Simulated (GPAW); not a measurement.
Computed results, one entry a study.

```xyz
23
Lattice="3.150 -5.456 0.000 -3.150 -5.456 0.000 0.000 0.000 -7.040" Properties=species:S:1:pos:R:3 pbc="T T T" subject="B K ELNES/XANES of Sc vacancy in ScB2 from DFT" method="X-ray absorption from dipole matrix elements to empty bands, plane-wave PAW LDA (and 2 further levels or steps)" program="GPAW 26.7.0" settings_of_one_run="absorber element B, edge K, core hole XCH, cutoff 400 eV, 3×3×2 k-mesh, smearing width 0.1 eV, collinear spin, charge keyword -1 e, hole distance 6.3 Å, k mesh spectrum 4×4×3, empty bands 150, core width tabulated 0.0647 eV, starting moments on B, summing to 0.9 μB" cost="5 runs, 37 min in all on 4 MPI ranks of Arm Neoverse V1, shared host (the runs of this entry)" notes="The holes are only 6.3 Å apart, so the shape is probably not converged with cell size; no larger cell was run here. The mesh is coarse (0.30 Å⁻¹ between points), so small maxima may be mesh ripples." absorber_and_edge="B K, atom 16 of the ground-state input (counted from 1)" surroundings="2 B at 1.81 Å and 1 B at 1.83 Å (trigonal planar)" highest_intensity_below_16_ev="9.1 eV above the zero, height 1.82" photon_energy_of_the_zero_spin_polarised_hole_raw="183.9 eV (LDA puts this hole about 2 eV below PBE, itself good to a few eV)"
Sc   -1.575   -8.184   -7.040
Sc   -3.150   -5.456   -3.520
Sc    1.575   -8.184    0.000
Sc   -1.575   -8.184   -3.520
Sc    0.000   -5.456    0.000
Sc   -1.575   -2.728   -3.520
Sc    0.000   -5.456   -3.520
B    -1.581   -4.550   -5.241
B     0.000   -7.275   -5.296
B    -1.581   -4.550   -1.799
B     0.000   -1.812   -5.241
B     0.000   -7.275   -1.744
B     1.581   -4.550   -5.241
B     0.000   -1.812   -1.799
B     1.581   -4.550   -1.799
B     0.000   -9.100   -5.241
B    -1.581   -6.362   -5.241
B     0.000   -9.100   -1.799
B     1.581   -6.362   -5.241
B    -1.581   -6.362   -1.799
B     0.000   -3.637   -5.296
B     1.581   -6.362   -1.799
B     0.000   -3.637   -1.744
```

[Logs are printed without paths, hosts, clocks, repeated set-up lines and the standing remarks that a program may print on its own settings, such as how far it seeks lower states.]

[Hosts, paths, dates, database ids (printed as entryN), source tags and the programs' standing remarks are cut or masked in the printed files.]

[Lists of maxima count a maximum above −3 eV only where it reaches 4 % of the highest in the window and stands out from its surroundings by 2 % of it (1.5 % where it reaches 55 %); shoulders and weaker maxima are passed over, and of the rest the first, up to two pre-edge ones and the few strongest are named.]
